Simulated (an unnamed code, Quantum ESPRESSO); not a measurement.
# The valence band of InAs as photoemission sees it, part 3 of 6

Wanted: projected DOS of InAs, weighted into photoemission and X-ray emission spectra, at several levels of theory.

What experiments report for this system:
- Spin–orbit splitting, valence-band spin-orbit splitting at Gamma: 0.38 eV (literature data; literature handbook value quoted for comparison with the calculation; temperature not stated). Quoted in “A single-source precursor approach to solution processed indium arsenide thin films”, 2016, pmc:5059786.

The unnamed code and Quantum ESPRESSO 7.5; DFT, PBE, plane-wave PAW, default files, scalar-relativistic (the session's first sound run).

So far. Step 2 (The base run): At this lattice the functional leaves a pressure of 4.3 GPa, which widens the bands against the functional's own equilibrium. At the Fermi level the DOS is 0.00 states/eV a cell, a small value.

The database entry behind the starting cell differs from later determinations by our own check (about 0.4 % short), so it need not match the best structure at ambient conditions.

## Step 5: Quantum ESPRESSO: self-consistent run

This step: DFT, PBE, plane waves, ultrasoft GBRV pseudopotentials, scalar-relativistic (Quantum ESPRESSO 7.5).

The main run's cell is run in Quantum ESPRESSO, with other potentials, to see which digits hang on the program.

Contents of scf.in:

```
&control
  calculation = 'scf'
  prefix = 'pes'
  outdir = './tmp'
  pseudo_dir = './pp'
  tprnfor = .true.
  tstress = .true.
/
&system
  ibrav = 0
  nat = 2
  ntyp = 2
  ecutwfc = 40.0
  ecutrho = 200.0
  occupations = 'smearing'
  nbnd = 17
  smearing = 'fd'
  degauss = 0.00367
/
&electrons
  conv_thr = 2e-09
  mixing_beta = 0.5
  electron_maxstep = 120
/
ATOMIC_SPECIES
In 114.8180 in_pbe_v1.4.uspp.F.UPF
As 74.9216 as_pbe_v1.uspp.F.UPF
CELL_PARAMETERS angstrom
 0.000000000 3.018000000 3.018000000
 3.018000000 0.000000000 3.018000000
 3.018000000 3.018000000 0.000000000
ATOMIC_POSITIONS crystal
In 0.000000000 0.000000000 0.000000000
As 0.750000000 0.750000000 0.750000000
K_POINTS automatic
12 12 12 0 0 0
```

Command:

```sh
$ OMP_NUM_THREADS=1 mpirun -n 4 pw.x -nk 4 -in scf.in > scf.out
```

Output:

```text
Program PWSCF v.7.5 starts

     This program is part of the open-source Quantum ESPRESSO suite
     for quantum simulation of materials; please cite
         "P. Giannozzi et al., J. Phys.:Condens. Matter 21 395502 (2009);
         "P. Giannozzi et al., J. Phys.:Condens. Matter 29 465901 (2017);
         "P. Giannozzi et al., J. Chem. Phys. 152 154105 (2020);
          URL
     in publications or presentations arising from this work. More details at

     Parallel version (MPI & OpenMP), running on       4 processor cores
     Number of MPI processes:                 4
     Threads/MPI process:                     1

     MPI processes distributed on     1 nodes
     8600 MiB available memory on the printing compute node when the environment starts

     Current dimensions of program PWSCF are:
     Max number of different atomic species (ntypx) = 10
     Max number of k-points (npk) =  40000
     Max angular momentum in pseudopotentials (lmaxx) =  4
     Message from routine setup:
     using ibrav=0 with symmetry is DISCOURAGED, use correct ibrav instead

     K-points division:     npool     =       4
     Subspace diagonalization in iterative solution of the eigenvalue problem:
     a serial algorithm will be used

     G-vector sticks info
     --------------------
     sticks:   dense  smooth     PW     G-vecs:    dense   smooth      PW
     Sum         913     721    223                17837    12627    2133

     Using Slab Decomposition

     bravais-lattice index     =            0
     lattice parameter (alat)  =       8.0655  a.u.
     unit-cell volume          =     371.0089 (a.u.)^3
     number of atoms/cell      =            2
     number of atomic types    =            2
     number of electrons       =        18.00
     number of Kohn-Sham states=           17
     kinetic-energy cutoff     =      40.0000  Ry
     charge density cutoff     =     200.0000  Ry
     scf convergence threshold =      2.0E-09
     mixing beta               =       0.5000
     number of iterations used =            8  plain     mixing
     Exchange-correlation= SLA  PW   PBE  PBE
                           (   1   4   3   4   0   0   0)

     celldm(1)=   8.065534  celldm(2)=   0.000000  celldm(3)=   0.000000
     celldm(4)=   0.000000  celldm(5)=   0.000000  celldm(6)=   0.000000

     crystal axes: (cart. coord. in units of alat)
               a(1) = (   0.000000   0.707107   0.707107 )
               a(2) = (   0.707107   0.000000   0.707107 )
               a(3) = (   0.707107   0.707107   0.000000 )

     reciprocal axes: (cart. coord. in units 2 pi/alat)
               b(1) = ( -0.707107  0.707107  0.707107 )
               b(2) = (  0.707107 -0.707107  0.707107 )
               b(3) = (  0.707107  0.707107 -0.707107 )

     PseudoPot. # 1 for In read from file:
     ./pp/in_pbe_v1.4.uspp.F.UPF
     Pseudo is Ultrasoft + core correction, Zval = 13.0
     Generated by new atomic code, or converted to UPF format
     Using radial grid of  889 points,  6 beta functions with:
                l(1) =   0
                l(2) =   0
                l(3) =   1
                l(4) =   1
                l(5) =   2
                l(6) =   2
     Q(r) pseudized with  6 coefficients,  rinner =    1.400   1.400   1.400
                                                       1.400   1.400

     PseudoPot. # 2 for As read from file:
     ./pp/as_pbe_v1.uspp.F.UPF
     Pseudo is Ultrasoft + core correction, Zval =  5.0
     Generated by new atomic code, or converted to UPF format
     Using radial grid of  875 points,  6 beta functions with:
                l(1) =   0
                l(2) =   0
                l(3) =   1
                l(4) =   1
                l(5) =   2
                l(6) =   2
     Q(r) pseudized with  8 coefficients,  rinner =    1.300   1.300   1.300
                                                       1.300   1.300

     atomic species   valence    mass     pseudopotential
     In               13.00   114.81800     In( 1.00)
     As                5.00    74.92160     As( 1.00)

     24 Sym. Ops. (no inversion) found

   Cartesian axes

     site n.     atom                  positions (alat units)
         1        In     tau(   1) = (   0.0000000   0.0000000   0.0000000  )
         2        As     tau(   2) = (   1.0606602   1.0606602   1.0606602  )

     number of k points=    72  Fermi-Dirac smearing, width (Ry)=  0.0037
                       cart. coord. in units 2pi/alat
        k(    1) = (   0.0000000   0.0000000   0.0000000), wk =   0.0011574
        k(    2) = (   0.0589256   0.0589256  -0.0589256), wk =   0.0092593
        k(    3) = (   0.1178511   0.1178511  -0.1178511), wk =   0.0092593
        k(    4) = (   0.1767767   0.1767767  -0.1767767), wk =   0.0092593
        k(    5) = (   0.2357023   0.2357023  -0.2357023), wk =   0.0092593
        k(    6) = (   0.2946278   0.2946278  -0.2946278), wk =   0.0092593
        k(    7) = (  -0.3535534  -0.3535534   0.3535534), wk =   0.0046296
        k(    8) = (   0.1178511   0.0000000  -0.0000000), wk =   0.0069444
        k(    9) = (   0.1767767   0.0589256  -0.0589256), wk =   0.0277778
        k(   10) = (   0.2357023   0.1178511  -0.1178511), wk =   0.0277778
        k(   11) = (   0.2946278   0.1767767  -0.1767767), wk =   0.0277778
        k(   12) = (   0.3535534   0.2357023  -0.2357023), wk =   0.0277778
        k(   13) = (  -0.2946278  -0.4124790   0.4124790), wk =   0.0277778
        k(   14) = (  -0.2357023  -0.3535534   0.3535534), wk =   0.0277778
        k(   15) = (  -0.1767767  -0.2946278   0.2946278), wk =   0.0277778
        k(   16) = (  -0.1178511  -0.2357023   0.2357023), wk =   0.0277778
[...]
k(   65) = (  -0.2357023  -0.4714045   0.7071068), wk =   0.0277778
        k(   66) = (  -0.1767767  -0.4124790   0.6481812), wk =   0.0555556
        k(   67) = (  -0.1178511  -0.3535534   0.5892557), wk =   0.0277778
        k(   68) = (  -0.1178511  -0.4714045   0.7071068), wk =   0.0277778
        k(   69) = (  -0.0589256  -0.4124790   0.6481812), wk =   0.0555556
        k(   70) = (   0.0000000  -0.3535534   0.5892557), wk =   0.0277778
        k(   71) = (  -0.7071068   0.2357023   0.0000000), wk =   0.0138889
        k(   72) = (  -0.7071068   0.3535534   0.0000000), wk =   0.0069444

     Dense  grid:    17837 G-vectors     FFT dimensions: (  40,  40,  40)

     Smooth grid:    12627 G-vectors     FFT dimensions: (  36,  36,  36)

[...]
18.1022

          k = 0.2357 0.2357-0.2357 (  1591 PWs)   bands (ev):

    -7.7949  -7.6715  -7.6715  -7.5663  -7.5663  -4.2058   1.9487   5.9055
     5.9055   7.8213  11.4310  11.4310  12.8656  14.8867  15.8316  15.8316
    19.5415

          k = 0.2946 0.2946-0.2946 (  1586 PWs)   bands (ev):

    -7.8159  -7.6671  -7.6671  -7.5630  -7.5630  -3.8599   1.1933   5.7580
     5.7580   7.7087  11.4128  11.4128  13.4672  15.2578  16.7627  16.7627
    19.1808

          k =-0.3536-0.3536 0.3536 (  1568 PWs)   bands (ev):

    -7.8231  -7.6656  -7.6656  -7.5615  -7.5615  -3.7123   0.9073   5.7070
     5.7070   7.6677  11.3927  11.3927  13.5746  15.7690  17.5127  17.5127
    18.4692

          k = 0.1179 0.0000-0.0000 (  1571 PWs)   bands (ev):

    -7.7135  -7.6920  -7.6920  -7.5724  -7.5689  -5.1054   5.3649   6.4432
     6.4432   7.8646  10.2580  10.9812  10.9812  14.7908  15.1778  16.5327
    17.4179

          k = 0.1768 0.0589-0.0589 (  1568 PWs)   bands (ev):

[...]
17.1665

          k = 0.2357 0.1179-0.1179 (  1574 PWs)   bands (ev):

[...]
17.7834

          k = 0.2946 0.1768-0.1768 (  1588 PWs)   bands (ev):

[...]
19.1702

          k = 0.3536 0.2357-0.2357 (  1593 PWs)   bands (ev):

[...]
19.1230

          k =-0.2946-0.4125 0.4125 (  1576 PWs)   bands (ev):

[...]
18.3775

          k =-0.2357-0.3536 0.3536 (  1581 PWs)   bands (ev):

[...]
18.4570

          k =-0.1768-0.2946 0.2946 (  1586 PWs)   bands (ev):

[...]
19.0628

          k =-0.1179-0.2357 0.2357 (  1584 PWs)   bands (ev):

[...]
18.6538

          k =-0.0589-0.1768 0.1768 (  1574 PWs)   bands (ev):

[...]
k =-0.0000-0.1179 0.1179 (  1566 PWs)   bands (ev):

[...]
k = 0.2357 0.0000-0.0000 (  1579 PWs)   bands (ev):

[...]
k = 0.2946 0.0589-0.0589 (  1583 PWs)   bands (ev):

[...]
k = 0.3536 0.1179-0.1179 (  1592 PWs)   bands (ev):

[...]
k = 0.4125 0.1768-0.1768 (  1592 PWs)   bands (ev):

[...]
k =-0.2357-0.4714 0.4714 (  1585 PWs)   bands (ev):

[...]
k =-0.1768-0.4125 0.4125 (  1576 PWs)   bands (ev):

[...]
k =-0.1179-0.3536 0.3536 (  1578 PWs)   bands (ev):

[...]
k =-0.0589-0.2946 0.2946 (  1574 PWs)   bands (ev):

[...]
k = 0.0000-0.2357 0.2357 (  1574 PWs)   bands (ev):

[...]
k = 0.3536 0.0000 0.0000 (  1587 PWs)   bands (ev):

[...]
k = 0.4125 0.0589-0.0589 (  1587 PWs)   bands (ev):

[...]
k = 0.4714 0.1179-0.1179 (  1588 PWs)   bands (ev):

[...]
k =-0.1768-0.5303 0.5303 (  1592 PWs)   bands (ev):

[...]
k =-0.1179-0.4714 0.4714 (  1579 PWs)   bands (ev):

[...]
k =-0.0589-0.4125 0.4125 (  1580 PWs)   bands (ev):

[...]
k = 0.0000-0.3536 0.3536 (  1576 PWs)   bands (ev):

[...]
k = 0.4714 0.0000-0.0000 (  1580 PWs)   bands (ev):

[...]
k = 0.5303 0.0589-0.0589 (  1594 PWs)   bands (ev):

[...]
k =-0.1179-0.5893 0.5893 (  1596 PWs)   bands (ev):

[...]
k =-0.0589-0.5303 0.5303 (  1593 PWs)   bands (ev):

[...]
k = 0.5893 0.0000-0.0000 (  1600 PWs)   bands (ev):

[...]
k = 0.0000-0.5893 0.5893 (  1600 PWs)   bands (ev):

[...]
k =-0.7071 0.0000 0.0000 (  1588 PWs)   bands (ev):

[...]
k = 0.2357 0.1179 0.0000 (  1575 PWs)   bands (ev):

[...]
k = 0.2946 0.1768-0.0589 (  1582 PWs)   bands (ev):

[...]
k = 0.3536 0.2357-0.1179 (  1587 PWs)   bands (ev):

[...]
k = 0.3536 0.1179 0.0000 (  1582 PWs)   bands (ev):

[...]
k = 0.4125 0.1768-0.0589 (  1586 PWs)   bands (ev):

[...]
k = 0.0000-0.2357 0.3536 (  1583 PWs)   bands (ev):

[...]
k = 0.4714 0.1179-0.0000 (  1593 PWs)   bands (ev):

[...]
k =-0.1179-0.5893 0.7071 (  1594 PWs)   bands (ev):

[...]
k =-0.0589-0.5303 0.6482 (  1596 PWs)   bands (ev):

[...]
k =-0.0000-0.4714 0.5893 (  1598 PWs)   bands (ev):

[...]
k =-0.7071 0.1179-0.0000 (  1602 PWs)   bands (ev):

[...]
k =-0.2357-0.4714 0.7071 (  1587 PWs)   bands (ev):

[...]
18.9012

          k =-0.1768-0.4125 0.6482 (  1592 PWs)   bands (ev):

[...]
19.4057

          k =-0.1179-0.3536 0.5893 (  1584 PWs)   bands (ev):

[...]
18.9918

          k =-0.1179-0.4714 0.7071 (  1586 PWs)   bands (ev):

[...]
19.4031

          k =-0.0589-0.4125 0.6482 (  1590 PWs)   bands (ev):

    -7.8582  -7.6460  -7.6240  -7.5871  -7.5601  -3.1632   1.0074   3.5720
     4.1838  10.1345  11.0067  12.1055  13.4740  15.9008  17.9634  18.6041
    19.6240

          k = 0.0000-0.3536 0.5893 (  1589 PWs)   bands (ev):

    -7.8538  -7.6495  -7.6266  -7.5840  -7.5620  -3.2097   1.0596   3.4782
     4.3617  10.2895  11.2799  11.7524  13.4967  15.5002  17.1890  19.3730
    19.7637

          k =-0.7071 0.2357 0.0000 (  1600 PWs)   bands (ev):

    -7.8659  -7.6383  -7.6212  -7.5927  -7.5563  -3.1231   0.9405   3.8743
     3.9256   9.7982  10.1535  13.1669  13.7058  16.5314  18.4326  18.6220
    18.7606

          k =-0.7071 0.3536 0.0000 (  1604 PWs)   bands (ev):

    -7.8594  -7.6470  -7.6222  -7.5865  -7.5613  -3.1096   0.9790   3.7302
     3.8061  10.9317  11.0058  11.7232  12.7959  16.5885  18.4705  18.5234
    18.8633

     the Fermi energy is     6.8043 ev

!    total energy              =    -173.77999977 Ry
     estimated scf accuracy    <          2.3E-10 Ry
     smearing contrib. (-TS)   =      -0.00001795 Ry
     internal energy E=F+TS    =    -173.77998183 Ry

     The total energy is F=E-TS. E is the sum of the following terms:
     one-electron contribution =     -58.67620053 Ry
     hartree contribution      =      41.43328222 Ry
     xc contribution           =     -69.41789698 Ry
     ewald contribution        =     -87.11916653 Ry

     convergence has been achieved in   9 iterations

     Forces acting on atoms (cartesian axes, Ry/au):

     atom    1 type  1   force =     0.00000000    0.00000000   -0.00000000
     atom    2 type  2   force =    -0.00000000    0.00000000   -0.00000000

     Total force =     0.000000     Total SCF correction =     0.000000

     Computing stress (Cartesian axis) and pressure

          total   stress  (Ry/bohr**3)                   (kbar)     P=       38.54
   0.00026201   0.00000000   0.00000000           38.54        0.00        0.00
   0.00000000   0.00026201   0.00000000            0.00       38.54        0.00
   0.00000000   0.00000000   0.00026201            0.00        0.00       38.54

     XML data file, charge density, pseudopotentials, collected wavefunctions

     Called by init_run:

     Called by electrons:

     Called by c_bands:

     Called by *egterg:

     Called by h_psi:

     General routines

     Parallel routines

=------------------------------------------------------------------------------=
   JOB DONE.
=------------------------------------------------------------------------------=
```

Numbers from this step:

```
free energy  : -2364.3973 eV
Fermi energy : 6.804 eV
pressure     : 3.854 GPa
```

The run ends at a pressure of 3.85 GPa.

(Part 3 of 6 ends here.)

[Logs are printed without paths, hosts, clocks, repeated set-up lines and the standing remarks that a program may print on its own settings, such as how far it seeks lower states.]

[Hosts, paths, dates, database ids (printed as entryN), source tags and the programs' standing remarks are cut or masked in the printed files.]

[Maps of the electrostatic potential energy from the unnamed code leave out the sawtooth potential of an applied field or a dipole correction, so their vacuum need not be flat; work functions include it.]

[Peak lists hold at most the 14 tallest peaks of each spectrum; further lines can be left out.]
